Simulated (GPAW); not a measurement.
The P K edge of atom 4 in BaP2Ru2 (I4/mmm), with 4 Ru at 2.31 Å (4-fold, site symmetry 4mm), was computed in 2 ways: excited-electron core hole (neutral cell) and no core hole. Program and functional: GPAW, LDA, Gaussian full width 0.9 eV up to 4 eV, rising linearly to 3.5 eV at 25 eV; cells of 5 and 20 atoms (the run without a hole in the smaller).

Each run is counted from its own lowest empty level or Fermi level and scaled to a mean of 1 over its first 20 eV.

```tsv
E (eV)	run 1	run 2
-2.0	0.00	0.00
-1.4	0.00	0.00
-0.8	0.01	0.01
-0.2	0.12	0.21
0.4	0.40	0.76
1.0	0.72	1.65
1.6	1.32	1.71
2.2	1.13	1.17
2.8	0.99	1.36
3.4	1.19	1.38
4.0	1.20	1.70
4.6	1.69	1.77
5.2	1.84	1.14
5.8	1.21	0.66
6.4	0.76	0.72
7.0	0.79	0.90
7.6	0.92	0.99
8.2	1.05	1.06
8.8	1.15	1.11
9.4	1.21	1.11
10.0	1.23	0.99
10.6	1.11	0.78
11.2	0.89	0.68
11.8	0.78	0.70
12.4	0.78	0.77
13.0	0.82	0.81
13.6	0.85	0.82
14.2	0.86	0.82
14.8	0.86	0.82
15.4	0.86	0.84
16.0	0.88	0.88
16.6	0.94	0.92
17.2	0.99	0.92
17.8	1.00	0.88
18.4	0.96	0.82
19.0	0.90	0.75
19.6	0.83	0.70
20.2	0.77	0.66
20.8	0.73	0.65
21.4	0.71	0.64
22.0	0.70	0.64
22.6	0.69	0.64
23.2	0.67	0.63
23.8	0.66	0.63
24.4	0.64	0.63
25.0	0.64	0.64
25.6	0.64	0.66
26.2	0.64	0.68
26.8	0.65	0.69
27.4	0.66	0.71
28.0	0.67	0.72
28.6	0.68	0.73
29.2	0.69	0.74
29.8	0.70	0.76
30.4	0.71	0.78
31.0	0.73	0.81
31.6	0.75	0.85
```

Q: Which run is which?

Run 1: no core hole (area from −2 to 6 eV 7.0, main maxima 1.8 eV (1.36), 3.4 eV (1.19), 5.0 eV (1.89) and 9.9 eV (1.24)). Run 2: excited-electron core hole (neutral cell) (area from −2 to 6 eV 8.1, main maxima 1.3 eV (1.92), 3.1 eV (1.42), 4.4 eV (1.85) and 9.0 eV (1.12)). With each curve scaled to its own mean, the area from −2 to 6 eV with the hole is 8.1 against 7.0, and the centre of weight from −1 to 20 eV moves by -0.7 eV: the hole pulls the absorber's empty states down.

What the underlying runs cost (GPAW, LDA, BaP2Ru2, cutoff 430 eV), all on 4 MPI ranks of Arm Neoverse V2, shared host:

| run | atoms | k-mesh | spectrum's k-mesh | empty bands | core hole | wall time |
| --- | --- | --- | --- | --- | --- | --- |
| SCF | 5 | 9×9×9 | – | – | – | 69 s |
| core-level spectrum | 5 | 12×12×12 | 11×11×11 | 73 | – | 5.8 min |
| core-level spectrum | 20 | 4×3×3 | 5×4×4 | 281 | XCH | 19 min |

[Banner, clock and machine lines of the logs are left out without a mark of their own.]

[Logs are printed without paths, hosts, clocks, repeated set-up lines and the standing remarks that a program may print on its own settings, such as how far it seeks lower states.]

[Hosts, paths, dates, database ids (printed as entryN), source tags and the programs' standing remarks are cut or masked in the printed files.]

[Lists of maxima count a maximum above −3 eV only where it reaches 4 % of the highest in the window and stands out from its surroundings by 2 % of it (1.5 % where it reaches 55 %); shoulders and weaker maxima are passed over, and of the rest the first, up to two pre-edge ones and the few strongest are named.]
